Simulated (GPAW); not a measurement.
## Sn (I4_1/amd): the Sn K absorption edge

Aim: the near-edge shape at the Sn K edge of Sn (I4_1/amd), and what the core hole does to it.

Main program and level: GPAW 26.7.0; X-ray absorption from dipole matrix elements to empty bands, plane-wave PAW PBE.

The database entry behind the starting cell differs from later determinations by our own check (about 0.15 % long, nanocrystals), so it need not match the best structure at ambient conditions.

### 1. Set-up

Symmetry: I4_1/amd, No. 141, tetragonal system. The conventional cell has a = 5.839 Å, b = 5.839 Å, c = 3.188 Å, α = 90.00°, β = 90.00°, γ = 90.00°. Nearest to Sn lie 6 Sn at 3.03 to 3.19 Å.

### 2. Ground state of the crystal

The ground state comes first: it tells whether the system has a gap, which decides how the excited electron is treated.

scf.py

```python
import numpy as np
from ase import Atoms
from ase.parallel import parprint, paropen
from gpaw import GPAW, PW, FermiDirac, Mixer, MixerDif, setup_paths
from gpaw.test import gen
setup_paths.insert(0, '.')
gen('Sn', name='nch1s', xcname='PBE', corehole=(1, 0, 0), write_xml=True)
from gpaw.mpi import world
world.barrier()

atoms = Atoms('Sn2',
    cell=[[-2.91964407, 2.91964407, 1.5938],
     [2.91964407, -2.91964407, 1.5938],
     [2.91964407, 2.91964407, -1.5938]],
    scaled_positions=[[0.75, 0.25, 0.5],
     [0, 0, 0]],
    pbc=True)
atoms.calc = calc = GPAW(legacy_gpaw=True, mode=PW(430), xc='PBE', setups={0: 'nch1s'},
    kpts={'size': (9, 9, 9), 'gamma': True}, occupations=FermiDirac(0.05),
    charge=0, mixer=Mixer(0.1, 5, 50), maxiter=150,
    convergence={'density': 0.0001}, txt='scf.txt')
energy = atoms.get_potential_energy() + calc.get_reference_energy()
ef = calc.get_fermi_level()
out = dict(energy=energy, fermi=ef, forces=atoms.get_forces().tolist())
parprint(f'all-electron energy {energy:.4f} eV, Fermi level {ef:.4f} eV')
ev = np.array([[calc.get_eigenvalues(k, s) for k in range(len(calc.get_ibz_k_points()))] for s in range(calc.get_number_of_spins())])
out['homo'], out['lumo'], out['counts'] = ev[ev < ef].max(), ev[ev > ef].min(), sorted(set((ev < ef).sum((0, 2)).tolist()))
out['filled'] = (ev[:, 0] < ef).sum(1).tolist()
import json
with paropen('out.json', 'w') as f:
    json.dump(out, f)
```

Command:

```
> OMP_NUM_THREADS=1 mpirun -n 4 gpaw python scf.py
```

Numbers of over 12 decimals in the logs are rounded to 6 here.

Output:

```text
Input parameters:
  convergence: {density: 0.0001}
  kpts: {gamma: True,
         size: (9, 9, 9)}
  maxiter: 150
  mixer: {backend: pulay,
          beta: 0.1,
          method: separate,
          nmaxold: 5,
          weight: 50}
  mode: {ecut: 430.0,
         name: pw}
  occupations: {fixmagmom: False,
                name: fermi-dirac,
                width: 0.05}
  setups: {0: nch1s}
  xc: PBE

Initialize ...

[... PAW data sets ...]

Reference energy: -336021.388023  # eV

Spin-paired calculation

[... convergence settings ...]
Symmetries present (total): 8
  [... symmetry matrices ...]

729 k-points: 9 x 9 x 9 Monkhorst-Pack grid
75 k-points in the irreducible part of the Brillouin zone
       k-points in crystal coordinates                weights
   0:     0.00000000    0.00000000    0.00000000          1/729
   1:     0.11111111   -0.11111111    0.00000000          4/729
   2:     0.11111111   -0.11111111    0.11111111          4/729
   3:     0.11111111    0.00000000    0.00000000          8/729
   4:     0.11111111    0.11111111   -0.11111111          2/729
   5:     0.22222222   -0.22222222    0.00000000          4/729
   6:     0.22222222   -0.22222222    0.11111111          8/729
   7:     0.22222222   -0.22222222    0.22222222          4/729
   8:     0.22222222   -0.11111111    0.00000000         16/729
   9:     0.22222222   -0.11111111    0.11111111          8/729
          ...
  74:     0.44444444    0.44444444    0.44444444          8/729

Wave functions: Plane wave expansion
  Cutoff energy: 430.000 eV
  Number of coefficients (min, max): 1085, 1125
  Pulay-stress correction: 0.000000 eV/Ang^3 (de/decut=0.000000)
  Using FFTW library
  Wavefunction extrapolation:
    Improved wavefunction reuse through dual PAW basis

Occupation numbers: Fermi-Dirac:
  width: 0.0500  # eV

Eigensolver
   Davidson(niter=2)

Densities:
  Coarse grid: 24*24*24 grid
  Fine grid: 48*48*48 grid
  Total Charge: 0.000000

Density mixing:
  Method: separate
  Backend: pulay
  Linear mixing parameter: 0.1
  old densities: 5
  Width of damping distribution: 1.1
  Damping of long wavelength oscillations: 50

[... Hamiltonian set-up ...]
Number of atoms: 2
Number of atomic orbitals: 18
Number of bands in calculation: 18
Number of valence electrons: 28
Bands to converge: occupied

... initialized

Initializing position-dependent things.

Density initialized from atomic densities
Creating initial wave functions:
  18 bands from LCAO basis set

         Sn

       Sn

Atomic positions and initial magnetic moments

Positions:
   0 Sn     0.000000    2.919644    0.796900    ( 0.0000,  0.0000,  0.0000)
   1 Sn     0.000000    0.000000    0.000000    ( 0.0000,  0.0000,  0.0000)

Unit cell:
           periodic     x           y           z      points  spacing
  1. axis:    yes   -2.919644    2.919644    1.593800    24     0.1166
  2. axis:    yes    2.919644   -2.919644    1.593800    24     0.1166
  3. axis:    yes    2.919644    2.919644   -1.593800    24     0.1720

  Lengths:   4.425928   4.425928   4.425928
  Angles:   97.450858  97.450858 137.786681

Effective grid spacing dv^(1/3) = 0.1578

iter:   1    -7.884457
iter:   2    -7.893191   -1.66  -1.69
iter:   3    -7.899789   -2.10  -1.72
iter:   4    -7.899012c  -3.89  -2.46
iter:   5    -7.885890c  -3.14  -2.44
iter:   6    -7.884748   -4.61  -3.03
iter:   7    -7.884719c  -6.14  -3.34
iter:   8    -7.884795c  -5.86  -3.29
iter:   9    -7.884695c  -5.45  -3.46
iter:  10    -7.884695c  -6.52  -4.21c
iter:  11    -7.884695c  -7.29  -4.18c
iter:  12    -7.884695c  -7.97c -4.16c

Converged after 12 iterations.

Dipole moment: (-6.282665, 6.282665, 0.000000) |e|*Ang

Energy contributions relative to reference atoms: (reference = -336021.388023)

Kinetic:        +11.884812
Potential:      -10.990962
External:        +0.000000
XC:              -8.913126
Entropy (-ST):   -0.007388
Local:           +0.138275
SIC:             +0.000000
--------------------------
Free energy:     -7.888389
Extrapolated:    -7.884695

Showing only first 2 kpts
 Kpt  Band  Eigenvalues  Occupancy
  0    12      5.12508    2.00000
  0    13      5.12511    2.00000
  0    14     10.08741    0.00000
  0    15     13.33393    0.00000

  1    12      5.25766    2.00000
  1    13      5.78513    2.00000
  1    14     12.38832    0.00000
  1    15     12.73558    0.00000

Fermi level: 7.10858

No gap
No difference between direct/indirect transitions

Forces in eV/Ang:
  0 Sn    0.00000    0.00000    0.00000
  1 Sn    0.00000    0.00000    0.00000
Scalar-relativistic atomic PBE calculation for Sn (Tin, Z=50)
Core hole in 1s state (1s occupation: 2.0)
750 radial gridpoints.
|------------------------------------------------|
|------------------------------------------------|
[... the atom generator's iteration count ...]

Energy contributions:
-------------------------
Kinetic:    +6440.854064
XC:          -164.725627
Potential: -12450.407636
-------------------------
Total:      -6174.279199

state      eigenvalue         ekin         rmax
-----------------------------------------------
1s^2.0 : -1064.982022  1355.934690        0.019
2s^2.0 :  -160.831038   281.784677        0.106
2p^6.0 :  -144.506317   267.129968        0.085
3s^2.0 :   -31.037448    80.267676        0.308
3p^6.0 :   -25.683406    74.419776        0.301
3d^10.0:   -17.399120    67.590768        0.251
4s^2.0 :    -4.917056    21.418916        0.746
4p^6.0 :    -3.297046    18.128568        0.788
4d^10.0:    -0.949780    11.976710        0.887
5s^2.0 :    -0.387254     2.728790        2.015
5p^2.0 :    -0.135833     1.419953        2.560
-----------------------------------------------
(units: Bohr and Hartree)

Generating PAW setup
Kinetic energy of the core from tauc = 6494.260234185696
Cutoffs:
rc(s)=2.270
rc(p)=2.400
rc(d)=2.240
rc(vbar)=2.250
rc(comp)=2.260
rc(nct)=2.400

Kinetic energy of the core states: 6312.789480
Charge: 0.0
Core electrons: 36.0
Valence electrons: 14.0
Pseudo-core charge: 0.322787
Shape function alpha=1.958
Pseudo-electron charge 6.788463
state    eigenvalue         norm
--------------------------------
5s(2) :    -0.387254     1.147469
*s    :     0.612746
5p(2) :    -0.135833     1.023022
*p    :     0.864167
4d(10):    -0.949780     0.212469
*d    :     0.050220
--------------------------------

Diagonalizing with gridspacing h=0.050

state   all-electron     PAW
-------------------------------
5s:      -0.387254    -0.387773
5p:      -0.135833    -0.136448
4d:      -0.949780    -0.950687
*f:                    0.064549
-------------------------------
all-electron energy -336029.2727 eV, Fermi level 7.1086 eV
```

Elapsed: 10 s, on 4 MPI ranks of Arm Neoverse V2, shared host; peak memory 0.19 GiB.

The mesh shows no gap, so the system is treated as a metal and the core electron is put at the Fermi level (neutral cell).

### 3. Spectrum without a core hole, Sn atom 1

Without a hole the spectrum is the empty density of states of the right symmetry on the absorber, weighted by matrix elements. It needs only the small cell and serves as the baseline. The data set with a hole of occupation 0 only carries the core orbital.

The absorber has 4 Sn at 3.03 Å and 2 Sn at 3.19 Å (6-fold, site symmetry -4m2).

xas.py

```python
import numpy as np
from ase import Atoms
from ase.parallel import parprint, paropen
from gpaw import GPAW, PW, FermiDirac, Mixer, MixerDif, setup_paths
from gpaw.test import gen
setup_paths.insert(0, '.')
gen('Sn', name='nch1s', xcname='PBE', corehole=(1, 0, 0), write_xml=True)
from gpaw.mpi import world
world.barrier()

atoms = Atoms('Sn2',
    cell=[[-2.91964407, 2.91964407, 1.5938],
     [2.91964407, -2.91964407, 1.5938],
     [2.91964407, 2.91964407, -1.5938]],
    scaled_positions=[[0.75, 0.25, 0.5],
     [0, 0, 0]],
    pbc=True)
atoms.calc = calc = GPAW(legacy_gpaw=True, mode=PW(430), xc='PBE', setups={0: 'nch1s'},
    kpts={'size': (12, 12, 12), 'gamma': True}, occupations=FermiDirac(0.1),
    charge=0, mixer=Mixer(0.1, 5, 50), maxiter=150,
    convergence={'density': 0.0001}, txt='scf.txt')
energy = atoms.get_potential_energy() + calc.get_reference_energy()
ef = calc.get_fermi_level()
out = dict(energy=energy, fermi=ef, forces=atoms.get_forces().tolist())
parprint(f'all-electron energy {energy:.4f} eV, Fermi level {ef:.4f} eV')
ev = np.array([[calc.get_eigenvalues(k, s) for k in range(len(calc.get_ibz_k_points()))] for s in range(calc.get_number_of_spins())])
out['homo'], out['lumo'], out['counts'] = ev[ev < ef].max(), ev[ev > ef].min(), sorted(set((ev < ef).sum((0, 2)).tolist()))
out['filled'] = (ev[:, 0] < ef).sum(1).tolist()

from ase.units import Ha
from gpaw.xas import dipole_matrix_elements
nb = int(calc.get_number_of_electrons() / 2) + 36
top = nb
nscf = calc.fixed_density(kpts={'size': (9, 9, 9), 'gamma': True},
    convergence={'eigenstates': 1.0}, txt='nscf.txt')
nscf.diagonalize_full_hamiltonian(nbands=nb)
cell = atoms.cell.array
ops = [cell.T @ U.T @ np.linalg.inv(cell.T) for U in nscf.wfs.kd.symmetry.op_scc]
E = np.arange(-25, 34, 0.1)
fwhm = np.interp(E, [4, 25], [8.49, 8.49])
Y, X, zero, highest = 0, 0, 1e9, 1e9
for spin in range(nscf.get_number_of_spins()):
    wfs = nscf.wfs
    A = dipole_matrix_elements(wfs.setups[0])
    eps = np.zeros((wfs.kd.nibzkpts, nb))
    d = np.zeros((3, A.shape[1], wfs.kd.nibzkpts, nb), complex)
    for kpt in wfs.kpt_u:
        if kpt.s == spin and 0 in kpt.P_ani:
            eps[kpt.k] = kpt.eps_n * Ha
            d[:, :, kpt.k] = (kpt.weight * wfs.nspins / 2) ** 0.5 * np.inner(A, kpt.P_ani[0])
    world.sum(eps)
    world.sum(d)
    T = np.einsum('amkn,bmkn->abkn', d, d.conj()).real
    T = sum(np.einsum('ai,ijkn,bj->abkn', R, T, R) for R in ops) / len(ops)
    empty = eps > ef
    zero, highest = min(zero, eps[empty].min()), min(highest, eps[:, top - 1].min())
    lines = [(eps, T, empty)] if spin == 0 else lines + [(eps, T, empty)]
for eps, T, empty in lines:
    f = np.einsum('aakn->akn', T).reshape(3, -1)
    x = eps.ravel() - zero
    w = np.interp(x, E, fwhm) / 2.35482
    g = np.exp(-0.5 * ((E[:, None] - x) / w) ** 2) / (w * (2 * np.pi) ** 0.5)
    Y = Y + (f * empty.ravel()) @ g.T
    X = X + (f * ~empty.ravel()) @ g.T
out.update(E=E.round(2).tolist(), xas=Y.tolist(), xes=X.tolist(), zero=zero, valid=highest - zero, nk=len(eps), nb=nb)
for i in range(0, len(E), 10):
    parprint(f'{E[i]:7.2f}', *(f'{v:10.3e}' for v in Y[:, i]))
import json
with paropen('out.json', 'w') as f:
    json.dump(out, f)
```

Command:

```
> OMP_NUM_THREADS=1 mpirun -n 4 gpaw python xas.py
```

Output:

```text
Input parameters:
  convergence: {density: 0.0001}
  kpts: {gamma: True,
         size: (12, 12, 12)}
  maxiter: 150
  mixer: {backend: pulay,
          beta: 0.1,
          method: separate,
          nmaxold: 5,
          weight: 50}
  mode: {ecut: 430.0,
         name: pw}
  occupations: {fixmagmom: False,
                name: fermi-dirac,
                width: 0.1}
  setups: {0: nch1s}
  xc: PBE

Initialize ...

[...]
*d    :     0.050220
--------------------------------

Diagonalizing with gridspacing h=0.050

state   all-electron     PAW
-------------------------------
5s:      -0.387254    -0.387773
5p:      -0.135833    -0.136448
4d:      -0.949780    -0.950687
*f:                    0.064549
-------------------------------
all-electron energy -336029.2822 eV, Fermi level 7.1004 eV
[...]
32.00  1.512e-08  1.512e-08  1.398e-08
  33.00  1.399e-08  1.399e-08  1.285e-08
[key lines of the parts left out:]
Converged after 12 iterations.
Dipole moment: (-6.283655, 6.283655, 0.000000) |e|*Ang
Free energy:     -7.909362
Fermi level: 7.10035
```

Elapsed: 80 s, on 4 MPI ranks; peak memory 0.36 GiB.

The Sn K spectrum, Sn atom 1, no core hole (energy from the lowest empty level; intensity scaled to a mean of 1 over the first 20 eV; polarised curves are means over the symmetry-equivalent atoms):

```csv
E (eV),isotropic,ε ⊥ c,ε ∥ c
-2.0,0.37,0.36,0.40
-1.0,0.51,0.49,0.55
0.0,0.66,0.64,0.71
1.0,0.82,0.80,0.88
2.0,0.97,0.94,1.03
3.0,1.09,1.07,1.14
4.0,1.18,1.16,1.22
5.0,1.22,1.21,1.24
6.0,1.23,1.23,1.22
7.0,1.20,1.22,1.16
8.0,1.15,1.18,1.09
9.0,1.09,1.13,1.02
10.0,1.03,1.07,0.96
11.0,0.98,1.01,0.92
12.0,0.94,0.95,0.91
13.0,0.91,0.91,0.91
14.0,0.89,0.87,0.92
15.0,0.88,0.85,0.93
16.0,0.88,0.85,0.94
17.0,0.88,0.85,0.94
18.0,0.90,0.87,0.94
19.0,0.91,0.90,0.95
20.0,0.93,0.92,0.95
21.0,0.95,0.95,0.97
22.0,0.97,0.97,0.98
23.0,0.99,0.98,1.00
24.0,1.00,0.99,1.01
25.0,1.00,1.00,1.01
26.0,1.00,1.00,1.01
27.0,1.00,1.00,1.00
28.0,0.99,1.00,0.98
29.0,0.98,0.99,0.95
30.0,0.96,0.98,0.92
```

Main maxima below 26 eV (height): 5.6 eV (1.23) and 25.8 eV (1.00). A K edge sees empty p states on the absorber.

The same matrix elements for filled bands give the Sn K emission of Sn atom 1 (ground-state approximation; energy from the lowest empty level, largest value 1):

```csv
E (eV),emission
-24.00,0.00
-23.25,0.00
-22.50,0.00
-21.75,0.00
-21.00,0.00
-20.25,0.00
-19.50,0.00
-18.75,0.00
-18.00,0.00
-17.25,0.00
-16.50,0.01
-15.75,0.01
-15.00,0.02
-14.25,0.03
-13.50,0.04
-12.75,0.06
-12.00,0.08
-11.25,0.11
-10.50,0.15
-9.75,0.21
-9.00,0.27
-8.25,0.35
-7.50,0.44
-6.75,0.54
-6.00,0.64
-5.25,0.75
-4.50,0.85
-3.75,0.92
-3.00,0.98
-2.25,1.00
-1.50,0.99
-0.75,0.94
0.00,0.86
0.75,0.76
1.50,0.65
2.25,0.53
3.00,0.42
```

Emission maxima: -2.2 eV (1.00).

### 4. Supercell without a hole, the energy reference

The photon energy needs a difference of total energies, so the cell and mesh of the coming hole run are first run without a hole.

scf.py, as its differences from that of step 2:

```diff
@@ -10,11 +10,21 @@
 
-atoms = Atoms('Sn2',
-    cell=[[-2.91964407, 2.91964407, 1.5938],
-     [2.91964407, -2.91964407, 1.5938],
-     [2.91964407, 2.91964407, -1.5938]],
-    scaled_positions=[[0.75, 0.25, 0.5],
-     [0, 0, 0]],
+atoms = Atoms('Sn12',
+    cell=[[0, 5.83928815, 3.1876],
+     [-5.83928815, 0, -3.1876],
+     [0, -5.83928815, 6.3752]],
+    scaled_positions=[[0.41666667, 0, 0.91666667],
+     [0.41666667, 0.5, 0.41666667],
+     [0.08333333, 0.5, 0.08333333],
+     [0.75, 0, 0.25],
+     [0.75, 0.5, 0.75],
+     [0.08333333, 0, 0.58333333],
+     [0, 0, 0],
+     [0, 0.5, 0.5],
+     [0.66666667, 0.5, 0.16666667],
+     [0.33333333, 0, 0.33333333],
+     [0.33333333, 0.5, 0.83333333],
+     [0.66666667, 0, 0.66666667]],
     pbc=True)
 atoms.calc = calc = GPAW(legacy_gpaw=True, mode=PW(430), xc='PBE', setups={0: 'nch1s'},
-    kpts={'size': (9, 9, 9), 'gamma': True}, occupations=FermiDirac(0.05),
+    kpts={'size': (4, 4, 4), 'gamma': True}, occupations=FermiDirac(0.1),
     charge=0, mixer=Mixer(0.1, 5, 50), maxiter=150,
```

Command:

```
> OMP_NUM_THREADS=1 mpirun -n 4 gpaw python scf.py
```

Output:

```text
Input parameters:
  convergence: {density: 0.0001}
  kpts: {gamma: True,
         size: (4, 4, 4)}
  maxiter: 150
  mixer: {backend: pulay,
          beta: 0.1,
          method: separate,
          nmaxold: 5,
          weight: 50}
  mode: {ecut: 430.0,
         name: pw}
  occupations: {fixmagmom: False,
                name: fermi-dirac,
                width: 0.1}
  setups: {0: nch1s}
  xc: PBE

Initialize ...

[...]
*s    :     0.612746
5p(2) :    -0.135833     1.023022
*p    :     0.864167
4d(10):    -0.949780     0.212469
*d    :     0.050220
--------------------------------

Diagonalizing with gridspacing h=0.050

state   all-electron     PAW
-------------------------------
5s:      -0.387254    -0.387773
5p:      -0.135833    -0.136448
4d:      -0.949780    -0.950687
*f:                    0.064549
-------------------------------
all-electron energy -2016175.7635 eV, Fermi level 7.0521 eV
[key lines of the parts left out:]
Converged after 12 iterations.
Dipole moment: (-0.000000, -15.748414, -8.596873) |e|*Ang
Free energy:    -47.530462
Fermi level: 7.05210
```

Elapsed: 1.8 min, on 4 MPI ranks; peak memory 0.42 GiB.

Reference energy: -2016175.763 eV with the cores included.

[end of part 1 of 3]

[Banner, clock and machine lines of the logs are left out without a mark of their own.]

[Logs are printed without paths, hosts, clocks, repeated set-up lines and the standing remarks that a program may print on its own settings, such as how far it seeks lower states.]

[Hosts, paths, dates, database ids (printed as entryN), source tags and the programs' standing remarks are cut or masked in the printed files.]

[Lists of maxima count a maximum above −3 eV only where it reaches 4 % of the highest in the window and stands out from its surroundings by 2 % of it (1.5 % where it reaches 55 %); shoulders and weaker maxima are passed over, and of the rest the first, up to two pre-edge ones and the few strongest are named.]
